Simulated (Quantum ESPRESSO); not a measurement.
## MnCoO3: which magnetic order is lowest: run 3 (antiferro +−−+)

Quantum ESPRESSO 7.5; PBEsol; plane waves with GBRV 1.5 PBEsol potentials, no spin-orbit coupling.

pw.in

```
&CONTROL
  calculation = 'scf'
  prefix = 'pwscf'
  outdir = './tmp'
  pseudo_dir = './pseudo'
  disk_io = 'nowf'
/
&SYSTEM
  ibrav = 0
  nat = 10
  ntyp = 5
  ecutwfc = 40
  ecutrho = 280
  nbnd = 64
  occupations = 'smearing'
  smearing = 'fd'
  degauss = 0.00367493
  nspin = 2
  starting_magnetization(1) = 0.3
  starting_magnetization(2) = -0.3
  starting_magnetization(3) = -0.1765
  starting_magnetization(4) = 0.1765
  starting_magnetization(5) = 0
/
&ELECTRONS
  conv_thr = 2d-08
  electron_maxstep = 150
  mixing_beta = 0.3
/
ATOMIC_SPECIES
Mn1    54.9380 mn_pbesol_v1.5.uspp.F.UPF
Mn2    54.9380 mn_pbesol_v1.5.uspp.F.UPF
Co1    58.9332 co_pbesol_v1.2.uspp.F.UPF
Co2    58.9332 co_pbesol_v1.2.uspp.F.UPF
O      15.9990 o_pbesol_v1.2.uspp.F.UPF
CELL_PARAMETERS angstrom
   2.4629624496    1.4219920333    4.5779517513
  -2.4629624496    1.4219920333    4.5779517513
   0.0000000000   -2.8439840666    4.5779517513
ATOMIC_POSITIONS crystal
Mn1     0.1579004700    0.1579004700    0.1579004700
Mn2     0.8420995300    0.8420995300    0.8420995300
Co1     0.3575765300    0.3575765300    0.3575765300
Co2     0.6424234700    0.6424234700    0.6424234700
O       0.9468011200    0.5611167400    0.2256569800
O       0.2256569800    0.9468011200    0.5611167400
O       0.5611167400    0.2256569800    0.9468011200
O       0.0531988800    0.4388832600    0.7743430200
O       0.4388832600    0.7743430200    0.0531988800
O       0.7743430200    0.0531988800    0.4388832600
K_POINTS automatic
6 6 6 0 0 0
```

Launch:

```sh
OMP_NUM_THREADS=1 mpirun -n 4 pw.x -nk 4 -in pw.in > pw.out
```

**Question.** What does this run give for the spin moment in the atom's sphere?

Opposed moments of equal size cancel, so the cell has no net moment. Symmetry leaves 3 kinds of site among the 10 atoms, and equivalent atoms carry values of equal size.

Spin moment in the atom's sphere by atom:

```
atom  spin moment in the atom's sphere (μB)
 Mn1                                   2.38
 Mn2                                  -2.38
 Co3                                  -2.30
 Co4                                   2.30
  O5                                   0.01
  O6                                   0.01
  O7                                   0.01
  O8                                  -0.01
  O9                                  -0.01
 O10                                  -0.01
```

Read from the output:

| Property | Result |
| --- | --- |
| magnetization | 0 μB |
| absolute magnetization | 10.91 μB |
| final state | antiferromagnetic |

Run time: 2.5 min on 4 MPI ranks of Intel Xeon Platinum 8375C at 2.90GHz (Ice Lake), shared host (Quantum ESPRESSO's pw.x, SCF, PBEsol, spin-polarised, MnCoO3, 10 atoms, k-mesh 6×6×6, cutoff 544.2 eV).

[Logs and program files are shortened in this print: banners, set-up blocks, solver, clock and traceback lines can be left out without a mark of their own.]

[Logs are printed without paths, hosts, clocks, repeated set-up lines and the standing remarks that a program may print on its own settings, such as how far it seeks lower states.]

[Hosts, paths, dates, database ids (printed as entryN), source tags and the programs' standing remarks are cut or masked in the printed files.]

[Where a cell is said to come from a database of computed structures, the database is the Materials Project.]
